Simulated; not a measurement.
# The substitutional impurity Te_C in SiC (P6_3mc) at charge 0

Wanted: the geometry of Te_C at charge 0 in SiC (P6_3mc), and the states that it brings. We take a cell of 108 host atoms with 1 C taken out and 1 Te put in.

Program: an electronic-structure code. Level of theory: plane-wave PAW DFT, r2SCAN; relaxation and single points of a defect supercell. Results are calculated unless marked as measured.

## (1) The structure

The cell holds 108 atoms: 54 Si, 53 C and 1 Te. Its edges and angles: a = 9.236 Å, b = 9.236 Å, c = 15.108 Å, α = 90.0°, β = 90.0°, γ = 120.0°. It derives from SiC (space group P6_3mc). Nearest the centre at fractional (0.667, 0.667, 0.374): Te104 at 0.00 Å, Si62 at 1.88 Å, Si98 at 1.88 Å, Si50 at 1.88 Å, Si101 at 1.89 Å, C70 at 3.08 Å, C106 at 3.08 Å, C58 at 3.08 Å.

Screening for the image-charge correction: ε∞ = (7.09, 7.09, 7.35), ε0 = (10.43, 10.43, 10.95), computed on the host (DFPT, PBEsol, on the r2SCAN cell), and a cell off the functional's own equilibrium shifts the ionic part.

The cell's shortest repeat is 9.2 Å.

## (2) Geometry, r2SCAN

Each atom starts 0.05 Å or so off its site in a random direction: a symmetric start keeps its symmetry, and would miss off-centre moves and Jahn–Teller distortions. Forces are taken at one point at (¼, ¼, ¼).

Contents of q0.relax/input.yaml:

```yaml
crystal:
  lattice:
    - [9.23599493, 0.0, 0.0]
    - [-4.61799746, 7.99860624, 0.0]
    - [0.0, 0.0, 15.1078644]
  atoms:
    - { symbol: Si, position: [0.11111111, 0.22222222, 0.8329854] }
    - { symbol: Si, position: [0.22222222, 0.11111111, 0.3329854] }
[... 2 atom lines left out ...]
    - { symbol: Si, position: [0.0, 0.0, 0.49972248] }
[... 2 atom lines left out ...]
    - { symbol: C, position: [0.0, 0.0, 0.37436694] }
[... 5 atom lines left out ...]
    - { symbol: Si, position: [0.22222222, 0.44444444, 0.3329854] }
[... 7 atom lines left out ...]
    - { symbol: C, position: [0.22222222, 0.44444444, 0.20799668] }
    - { symbol: C, position: [0.22222222, 0.44444444, 0.54152848] }
[... 2 atom lines left out ...]
    - { symbol: Si, position: [0.22222222, 0.77777778, 0.3329854] }
[... 1 atom line left out ...]
    - { symbol: Si, position: [0.11111111, 0.88888889, 0.16650102] }
    - { symbol: Si, position: [0.0, 0.66666667, 0.49972248] }
[... 2 atom lines left out ...]
    - { symbol: C, position: [0.0, 0.66666667, 0.37436694] }
[... 1 atom line left out ...]
    - { symbol: C, position: [0.22222222, 0.77777778, 0.20799668] }
[... 3 atom lines left out ...]
    - { symbol: Si, position: [0.55555556, 0.11111111, 0.3329854] }
[... 1 atom line left out ...]
    - { symbol: Si, position: [0.44444444, 0.22222222, 0.16650102] }
[... 9 atom lines left out ...]
    - { symbol: Si, position: [0.55555556, 0.44444444, 0.3329854] }
    - { symbol: Si, position: [0.55555556, 0.44444444, 0.66650102] }
    - { symbol: Si, position: [0.44444444, 0.55555556, 0.16650102] }
    - { symbol: Si, position: [0.33333333, 0.33333333, 0.49972248] }
[... 2 atom lines left out ...]
    - { symbol: C, position: [0.33333333, 0.33333333, 0.37436694] }
[... 1 atom line left out ...]
    - { symbol: C, position: [0.55555556, 0.44444444, 0.20799668] }
    - { symbol: C, position: [0.55555556, 0.44444444, 0.54152848] }
[... 2 atom lines left out ...]
    - { symbol: Si, position: [0.55555556, 0.77777778, 0.3329854] }
    - { symbol: Si, position: [0.55555556, 0.77777778, 0.66650102] }
    - { symbol: Si, position: [0.44444444, 0.88888889, 0.16650102] }
    - { symbol: Si, position: [0.33333333, 0.66666667, 0.49972248] }
[... 2 atom lines left out ...]
    - { symbol: C, position: [0.33333333, 0.66666667, 0.37436694] }
[... 1 atom line left out ...]
    - { symbol: C, position: [0.55555556, 0.77777778, 0.20799668] }
    - { symbol: C, position: [0.55555556, 0.77777778, 0.54152848] }
[... 2 atom lines left out ...]
    - { symbol: Si, position: [0.88888889, 0.11111111, 0.3329854] }
[... 2 atom lines left out ...]
    - { symbol: Si, position: [0.66666667, 0.0, 0.49972248] }
[... 2 atom lines left out ...]
    - { symbol: C, position: [0.66666667, 0.0, 0.37436694] }
[... 1 atom line left out ...]
    - { symbol: C, position: [0.88888889, 0.11111111, 0.20799668] }
    - { symbol: C, position: [0.88888889, 0.11111111, 0.54152848] }
[... 2 atom lines left out ...]
    - { symbol: Si, position: [0.88888889, 0.44444444, 0.3329854] }
[... 1 atom line left out ...]
    - { symbol: Si, position: [0.77777778, 0.55555556, 0.16650102] }
    - { symbol: Si, position: [0.66666667, 0.33333333, 0.49972248] }
[... 2 atom lines left out ...]
    - { symbol: C, position: [0.66666667, 0.33333333, 0.37436694] }
[... 1 atom line left out ...]
    - { symbol: C, position: [0.88888889, 0.44444444, 0.20799668] }
    - { symbol: C, position: [0.88888889, 0.44444444, 0.54152848] }
[... 2 atom lines left out ...]
    - { symbol: Si, position: [0.88888889, 0.77777778, 0.3329854] }
    - { symbol: Si, position: [0.88888889, 0.77777778, 0.66650102] }
    - { symbol: Si, position: [0.77777778, 0.88888889, 0.16650102] }
    - { symbol: Si, position: [0.66666667, 0.66666667, 0.49972248] }
[... 2 atom lines left out ...]
    - { symbol: Te, position: [0.66666667, 0.66666667, 0.37436694] }
[... 1 atom line left out ...]
    - { symbol: C, position: [0.88888889, 0.77777778, 0.20799668] }
    - { symbol: C, position: [0.88888889, 0.77777778, 0.54152848] }
    - { symbol: C, position: [0.77777778, 0.88888889, 0.04152848] }
  host:
    repeats: [3, 3, 1]
    atoms:
      - { symbol: Si, position: [0.33333333, 0.66666667, 0.8329854] }
      - { symbol: Si, position: [0.66666667, 0.33333333, 0.3329854] }
      # ... 10 more atoms of the perfect host
basis:
  ecutwfc: 500
  xc_grid: 2
hamiltonian:
  xc: r2scan
  pseudopotentials: { kind: paw, paw: { folder: soft_1 } }
kpoints:
  mp_grid: { grid: [1, 1, 1], shift: [0.25, 0.25, 0.25] }
scf:
  occupations: { method: fixed }
  max_iter: 80
output:
  forces: true
  charged_corrections:
    epsilon: [7.09, 7.09, 7.35]
    static_epsilon: [10.43, 10.43, 10.95]
    defect_position: [0.666667, 0.666667, 0.374367]
relax:
  f_tol: 0.02
  max_steps: 80
  random_displacement: { amplitude: 0.05, seed: 3869 }
checkpoint:
  write: "../q0.relax.run"
  compress: false
  write_wavefunctions: true
  write_every: 100000
```

Started as:

```bash
$ dft run input.yaml --threads 4 --pin off --max-ram 15073MiB --backend cpu --events-out ev --progress --plain --runs-dir out
```

Numbers of over 12 decimals in the logs are rounded to 6 here.

The log of the run:

```text
[... repeated set-up lines and file paths are left out, and long positions are rounded to six places ...]
Engine: dft, aarch64-unknown-linux-gnu
Pseudopotentials: kind: paw
Pseudopotential: Si, paw, valence charge 4, recommended cutoff 500 eV (meta_gga), soft_1/Si.paw
Pseudopotential: C, paw, valence charge 4, recommended cutoff 500 eV (meta_gga), soft_1/C.paw
Pseudopotential: Te, paw, valence charge 16, recommended cutoff 500 eV (meta_gga), soft_1/Te.paw
Functional definition: r2SCAN
  parameter k0 = 0.174
  parameter k1 = 0.065
  parameter a1 = 4.9479
  exchange = r2scan_x(k0 = k0, k1 = k1, a1 = a1)
  correlation = r2scan_c
Crystal: 108 atoms, lattice volume = 1116.095 Å³
Basis set: ecut = 500 eV, 28399 PW (Γ), exchange–correlation on 144×144×240 points (8 copies of the dense FFT grid, shifted against one another)
Bands: 330, of which v1, the nominal top of the filled ones, is band 222 counted from 1 (221 counted from 0)
Symmetry: 1 space group operations
k-points: 1
Non-local potential: Si, projectors of the file, l = 0: 2, l = 1: 2, l = 2: 1
Non-local potential: C, projectors of the file, l = 0: 2, l = 1: 2, l = 2: 1
Non-local potential: Te, projectors of the file, l = 0: 2, l = 1: 2, l = 2: 2, l = 3: 1
PAW form: soft (Blöchl's): semilocal exchange-correlation on the pseudo side does not see the compensation charge
PAW frozen core: Si, regenerated for the run's functional (the file was generated under x = pbe(κ = 0.804, μ = 0.219515), c = pbe(β = 0.066725))
PAW frozen core: C, regenerated for the run's functional (the file was generated under x = pbe(κ = 0.804, μ = 0.219515), c = pbe(β = 0.066725))
PAW frozen core: Te, regenerated for the run's functional (the file was generated under x = pbe(κ = 0.804, μ = 0.219515), c = pbe(β = 0.066725))
PAW one-centre angular grid: Si, 302 points (default); XC on 160 Gauss nodes
PAW one-centre angular grid: C, 302 points (default); XC on 219 of its mesh's 2255 points in the sphere
PAW one-centre angular grid: Te, 590 points (default); XC on 160 Gauss nodes
Initial density: superposition of atomic densities (chi_scale 0.1, normalization cell, long waves kept (reshape's long-wave potential 0.25 eV rms))
Initial wavefunctions: pseudopotential atomic-orbital guess
Functional: x = r2scan, c = r2scan; τ floored in thin density (d = 2e-4 eV/Å³)
SCF iter   1: F=—  HF=-54906.734662 eV  |F-HF|=—  |Δ(HF+E_count)|=         —  Δρ=1.31e-1  dr2=2.36e2  dr2_τ=2.71e1  ethr=3.10e-3  ⟨swp⟩=5.0  Hψ=1126  notcnv=0  defer=104
preconditioner: auto → Resta (q_TF=auto, 2.340 Å⁻¹)  ε∞=3.9  [insulator: Δε(μ)=0.130 eV  Ē_g=13.659 eV  n_scr=244 (ndim 8)  ℏωp=23.2 eV  f_vac=0.000  ε∞_Penn≈3.9]
SCF iter   2: F=—  HF=-54848.822379 eV  |F-HF|=—  |Δ(HF+E_count)|=    5.79e1  Δρ=4.86e-2  dr2=2.46e1  dr2_τ=2.71e0  ethr=3.10e-3  ⟨swp⟩=4.0  Hψ=681  notcnv=0  defer=105
SCF iter   3: F=—  HF=-54850.206118 eV  |F-HF|=—  |Δ(HF+E_count)|=    1.38e0  Δρ=1.86e-2  dr2=2.56e0  dr2_τ=8.47e-2  ethr=3.10e-3  ⟨swp⟩=2.0  Hψ=506  notcnv=0  defer=104
SCF iter   4: F=—  HF=-54850.711476 eV  |F-HF|=—  |Δ(HF+E_count)|=   5.05e-1  Δρ=2.25e-3  dr2=1.93e-1  dr2_τ=3.66e-3  ethr=5.75e-4  ⟨swp⟩=5.0  Hψ=449  notcnv=0  defer=106
SCF iter   5: F=—  HF=-54850.700636 eV  |F-HF|=—  |Δ(HF+E_count)|=   1.08e-2  Δρ=1.08e-3  dr2=3.52e-2  dr2_τ=7.18e-4  ethr=4.35e-5  ⟨swp⟩=5.0  Hψ=397  notcnv=0  defer=106
SCF iter   6: F=—  HF=-54850.699673 eV  |F-HF|=—  |Δ(HF+E_count)|=   9.63e-4  Δρ=3.72e-4  dr2=5.55e-3  dr2_τ=8.54e-5  ethr=7.92e-6  ⟨swp⟩=4.0  Hψ=449  notcnv=0  defer=106
SCF iter   7: F=—  HF=-54850.699123 eV  |F-HF|=—  |Δ(HF+E_count)|=   5.50e-4  Δρ=1.39e-4  dr2=3.17e-4  dr2_τ=1.07e-5  ethr=1.25e-6  ⟨swp⟩=3.0  Hψ=335  notcnv=0  defer=106
SCF iter   8: F=—  HF=-54850.699176 eV  |F-HF|=—  |Δ(HF+E_count)|=   5.24e-5  Δρ=4.86e-5  dr2=2.93e-5  dr2_τ=1.38e-6  ethr=7.14e-8  ⟨swp⟩=3.0  Hψ=390  notcnv=0  defer=106
SCF iter   9: F=-54850.699184 eV  HF=-54850.699184 eV  |F-HF|=1.79e-7  |Δ(HF+E_count)|=   8.24e-6  Δρ=1.38e-5  dr2=2.20e-6  dr2_τ=1.41e-7  ethr=2.25e-9  ⟨swp⟩=5.0  Hψ=996  notcnv=0
SCF 1 converged in 9 iterations: F = -54850.699184 eV  dr2 = 2.20e-6
  greatest PAW one-centre occupation: 0.999 electrons in one spin orbital (limit 2), on the Te atom at site 103 (counted from 0), in its partial waves of l = 2
relax step   1: F+E_penalty+E_count = -54850.69918381 eV  Δ(F+E_penalty+E_count) = +0.000e0 eV  max|allowed force component| = 2.208e1 eV/Å  Δτ_max = 0.0000 Å  (9 SCF iters, dr2 threshold 1.00e-5 eV, accepted)
[... the SCF cycles and remarks between the steps are left out from here to the last step ...]
relax step   2: F+E_penalty+E_count = -54863.47834339 eV  Δ(F+E_penalty+E_count) = -1.278e1 eV  max|allowed force component| = 8.852e0 eV/Å  Δτ_max = 0.1950 Å  (8 SCF iters, dr2 threshold 1.00e-4 eV, accepted)
relax step   3: F+E_penalty+E_count = -54869.69264288 eV  Δ(F+E_penalty+E_count) = -6.214e0 eV  max|allowed force component| = 2.780e0 eV/Å  Δτ_max = 0.1988 Å  (7 SCF iters, dr2 threshold 1.00e-4 eV, accepted)
relax step   4: F+E_penalty+E_count = -54870.40101838 eV  Δ(F+E_penalty+E_count) = -7.084e-1 eV  max|allowed force component| = 7.881e-1 eV/Å  Δτ_max = 0.2000 Å  (6 SCF iters, dr2 threshold 1.00e-4 eV, accepted)
relax step   5: F+E_penalty+E_count = -54870.45470590 eV  Δ(F+E_penalty+E_count) = -5.369e-2 eV  max|allowed force component| = 4.372e-1 eV/Å  Δτ_max = 0.1010 Å  (6 SCF iters, dr2 threshold 4.99e-5 eV, accepted)
relax step   6: F+E_penalty+E_count = -54870.56269331 eV  Δ(F+E_penalty+E_count) = -1.080e-1 eV  max|allowed force component| = 2.074e-1 eV/Å  Δτ_max = 0.0351 Å  (6 SCF iters, dr2 threshold 1.54e-5 eV, accepted)
relax step   7: F+E_penalty+E_count = -54870.57237523 eV  Δ(F+E_penalty+E_count) = -9.682e-3 eV  max|allowed force component| = 1.933e-1 eV/Å  Δτ_max = 0.0184 Å  (4 SCF iters, dr2 threshold 9.68e-6 eV, accepted)
relax step   8: F+E_penalty+E_count = -54870.59948017 eV  Δ(F+E_penalty+E_count) = -2.710e-2 eV  max|allowed force component| = 3.793e-1 eV/Å  Δτ_max = 0.0896 Å  (6 SCF iters, dr2 threshold 8.41e-6 eV, accepted)
relax step   9: F+E_penalty+E_count = -54870.61708617 eV  Δ(F+E_penalty+E_count) = -1.761e-2 eV  max|allowed force component| = 2.156e-1 eV/Å  Δτ_max = 0.0153 Å  (3 SCF iters, dr2 threshold 1.00e-4 eV, accepted)
relax step  10: F+E_penalty+E_count = -54870.62436166 eV  Δ(F+E_penalty+E_count) = -7.275e-3 eV  max|allowed force component| = 1.517e-1 eV/Å  Δτ_max = 0.0384 Å  (5 SCF iters, dr2 threshold 1.50e-5 eV, accepted)
relax step  11: F+E_penalty+E_count = -54870.62385660 eV  Δ(F+E_penalty+E_count) = +5.051e-4 eV  max|allowed force component| = 1.310e-1 eV/Å  Δτ_max = 0.0094 Å  (4 SCF iters, dr2 threshold 7.43e-6 eV, rejected (line search))
relax step  12: F+E_penalty+E_count = -54870.62647968 eV  Δ(F+E_penalty+E_count) = -2.118e-3 eV  max|allowed force component| = 9.452e-2 eV/Å  Δτ_max = 0.0046 Å  (6 SCF iters, accepted)
relax step  13: F+E_penalty+E_count = -54870.62823453 eV  Δ(F+E_penalty+E_count) = -1.755e-3 eV  max|allowed force component| = 4.257e-2 eV/Å  Δτ_max = 0.0141 Å  (4 SCF iters, dr2 threshold 3.47e-6 eV, accepted)
SCF iter   1: F=—  HF=-54870.628794 eV  |F-HF|=—  |Δ(HF+E_count)|=         —  Δρ=7.27e-5  dr2=6.79e-5  dr2_τ=6.88e-5  ethr=2.23e-7  ⟨swp⟩=4.0  Hψ=629  notcnv=0  defer=106
SCF iter   2: F=—  HF=-54870.628359 eV  |F-HF|=—  |Δ(HF+E_count)|=   4.35e-4  Δρ=3.82e-5  dr2=1.56e-5  dr2_τ=1.51e-7  ethr=1.53e-8  ⟨swp⟩=2.0  Hψ=560  notcnv=0  defer=106
SCF iter   3: F=—  HF=-54870.628356 eV  |F-HF|=—  |Δ(HF+E_count)|=   2.57e-6  Δρ=7.55e-6  dr2=6.19e-7  dr2_τ=3.75e-8  ethr=3.51e-9  ⟨swp⟩=2.0  Hψ=448  notcnv=0  defer=106
SCF iter   4: F=-54870.628356 eV  HF=-54870.628357 eV  |F-HF|=1.70e-8  |Δ(HF+E_count)|=   1.34e-7  Δρ=2.35e-6  dr2=8.18e-8  dr2_τ=2.38e-9  ethr=2.25e-11  ⟨swp⟩=5.0  Hψ=1120  notcnv=0
SCF 14 converged in 4 iterations: F = -54870.628356 eV  dr2 = 8.18e-8
relax step  14: F+E_penalty+E_count = -54870.62835649 eV  Δ(F+E_penalty+E_count) = -1.220e-4 eV  max|allowed force component| = 7.584e-3 eV/Å  Δτ_max = 0.0017 Å  (4 SCF iters, accepted)
NSCF: frozen V_eff on 1 k-points
the band table was solved once a step of the walk had ended and its energy, with any forces and stress, was formed, with the checks that follow a solve (1746 applications of the Hamiltonian). They found nothing against the state; [...]
iter 1 solved again at ethr=1.84e-11 eV; its pass at ethr=3.10e-3 eV (dr2=8.17e-8 eV) is discarded
SCF iter   1: F=—  HF=-54870.628357 eV  |F-HF|=—  |Δ(HF+E_count)|=         —  Δρ=2.35e-6  dr2=8.18e-8  dr2_τ=2.38e-9  ethr=1.84e-11  ⟨swp⟩=1.0  Hψ=917  notcnv=0
SCF iter   2: F=-54870.628357 eV  HF=-54870.628357 eV  |F-HF|=8.57e-9  |Δ(HF+E_count)|=   8.04e-9  Δρ=1.37e-6  dr2=1.66e-8  dr2_τ=3.92e-10  ethr=1.84e-11  ⟨swp⟩=4.0  Hψ=785  notcnv=0
SCF 15 converged in 2 iterations: F = -54870.628357 eV  dr2 = 1.66e-8
NSCF: frozen V_eff on 1 k-points
the band table was solved once a step of the walk had ended and its energy, with any forces and stress, was formed, with the checks that follow a solve (1072 applications of the Hamiltonian). They found nothing against the state; [...]
SCF converged after 2 iterations
Free energy (F): -54870.628357 eV
Harris-Foulkes:  -54870.628357 eV  (|F-HF|=8.57e-9)
Internal energy: -54870.628357 eV  (E = F + TS)
E sigma→0 (E₀):  -54870.628357 eV
Fermi energy:    11.729689 eV
--- Per-component energies (eV) ---
  E_band       = 1214.794244
  E_kinetic    = 7336.330972
  E_local      = -6881.630391  (includes V_loc(G=0)·N_el)
  E_nonlocal   = 2433.123547
  E_hartree    = 2684.392626
  E_xc         = -5558.622010
  E_vxc        = -6427.206889  (∫ρ·V_xc dr)
  E_paw        = -38074.763605  (= ΣΔE_a)
  E_vpaw       = -914.867603  (= ΣTr[D̂ρ^β])
  E_aug_tail   = 0.000821  (compensation charges beyond the density's cutoff)
  E_vtau       = 300.258699  (kinetic-family band-sum trace: ∫τ·v_τ [+ j·A + Jᵃ·Aᵃ] dr)
  E_ewald      = -16804.304787
  E_core_change = -5.155530  (= ΣΔE_core)
  E_smearing   = -0.000000  (= −TS)
  E_closure    = 0.000000  (closes the sum)
  Σ components = -54870.628357   (vs F -54870.628357, Δ=0.00e0)
--- Forces (eV/Å), atoms counted from 1 ---
  atom   1  Si    -0.00008513    -0.00043630    -0.00062647
  atom   2  Si     0.00141032    -0.00152380    -0.00323212
  [... 47 atoms left out ...]
  atom  50  Si     0.00240757    -0.00450684    -0.00344368
  [... 7 atoms left out ...]
  atom  58  C     -0.00028501     0.00141282    -0.00068572
  [... 3 atoms left out ...]
  atom  62  Si     0.00574946     0.00119243    -0.00126890
  [... 5 atoms left out ...]
  atom  68  C     -0.00412021     0.00232070    -0.00177301
  [... 1 atom left out ...]
  atom  70  C     -0.00026336     0.00044320     0.00037066
  [... 9 atoms left out ...]
  atom  80  C      0.00051605    -0.00115513    -0.00038350
  [... 17 atoms left out ...]
  atom  98  Si     0.00474764     0.00113697    -0.00160320
  [... 2 atoms left out ...]
  atom 101  Si     0.00166227     0.00167770     0.00139112
  [... 2 atoms left out ...]
  atom 104  Te     0.00457330     0.00314589    -0.00300327
  [... 1 atom left out ...]
  atom 106  C     -0.00084812    -0.00069161     0.00060831
  [... 2 atoms left out ...]
  max |Σ_I F_I| component: 3.04e-2 eV/Å
--- Band table (eV) ---
  k-point 0: bands = ["-27.4613", "-27.4562", "-27.4053", "-27.3992", [... 322 left out ...] "18.3462", "18.4010", "18.4292", "18.4512"]
--- Relaxed structure (14 steps of the walk, 13 accepted, 0 SCFs on fresh bases) ---
  F+E_penalty+E_count = -54870.62835649 eV   max|allowed force component| = 7.584e-3 eV/Å
  atoms:
    - { symbol: Si, position: [0.111934, 0.221942, 0.833270] }
    - { symbol: Si, position: [0.231267, 0.114884, 0.329709] }
    [... 47 atoms left out ...]
    - { symbol: Si, position: [0.513362, 0.362939, 0.315772] }
    [... 7 atoms left out ...]
    - { symbol: C, position: [0.555024, 0.444534, 0.200558] }
    [... 3 atoms left out ...]
    - { symbol: Si, position: [0.533497, 0.803341, 0.323265] }
    [... 5 atoms left out ...]
    - { symbol: C, position: [0.327465, 0.667490, 0.374739] }
    [... 1 atom left out ...]
    - { symbol: C, position: [0.552919, 0.780654, 0.203304] }
    [... 9 atoms left out ...]
    - { symbol: C, position: [0.666025, 0.007879, 0.374271] }
    [... 17 atoms left out ...]
    - { symbol: Si, position: [0.937336, 0.805613, 0.323147] }
    [... 2 atoms left out ...]
    - { symbol: Si, position: [0.666746, 0.668274, 0.526259] }
    [... 2 atoms left out ...]
    - { symbol: Te, position: [0.658143, 0.650981, 0.371193] }
    [... 1 atom left out ...]
    - { symbol: C, position: [0.893995, 0.780409, 0.203494] }
    [... 2 atoms left out ...]
```

The job ended after 6.3 min (4 threads of Arm Neoverse V1, shared host; peak memory 3.1 GiB; 24 min of CPU time).

The steps of the relaxation:

```csv
step,energy less that of the first step (eV),largest force component (eV/Å)
1,0.0000,22.0801
2,-12.7792,8.8522
3,-18.9935,2.7802
4,-19.7018,0.7881
5,-19.7555,0.4372
6,-19.8635,0.2074
7,-19.8732,0.1933
8,-19.9003,0.3793
9,-19.9179,0.2156
10,-19.9252,0.1517
11,-19.9247,0.1310
12,-19.9273,0.0945
13,-19.9291,0.0426
14,-19.9292,0.0076
```

Relaxation step 11 was tried and not accepted.

The atoms that moved most (Å, from the sites as typed, ahead of the random displacement):

```csv
atom,dx,dy,dz,length
Si50,-0.014,-0.650,-0.260,0.701
Si98,0.318,0.224,-0.149,0.417
Si62,-0.323,0.206,-0.147,0.410
Si101,-0.007,0.014,0.401,0.401
Te104,-0.007,-0.124,-0.048,0.133
C58,-0.006,0.002,-0.112,0.113
Si38,-0.079,0.036,-0.044,0.097
C59,-0.007,-0.035,0.089,0.096
```

The largest force component ends at 0.0076 eV/Å, within the tolerance of 0.02 eV/Å. The energy fell by 19.93 eV, counted from the randomly displaced start.

Neighbours of Te104 at the end:

```csv
atom,distance (Å)
Si62,2.334
Si101,2.347
Si98,2.352
Si50,2.451
C92,3.017
C56,3.020
C58,3.061
C32,3.120
C68,3.134
C59,3.153
C70,3.159
C106,3.161
```

Among the atoms that came to bonding distance: Si50–Si2 2.47 Å (from 3.08); Si50–Si38 2.48 Å (from 3.08); Si50–Si40 2.54 Å (from 3.08).

(Continued in part 2 of 2.)

[Logs are printed without paths, hosts, clocks, repeated set-up lines and the standing remarks that a program may print on its own settings, such as how far it seeks lower states.]

[Hosts, paths, dates, database ids (printed as entryN), source tags and the programs' standing remarks are cut or masked in the printed files.]

[A defect's name tells the site on which it was built; relaxed atoms can leave that site.]

[For some hosts the program warned that the k-mesh of the response run may be too coarse for force constants and the static dielectric constant; such warnings are not shown here.]
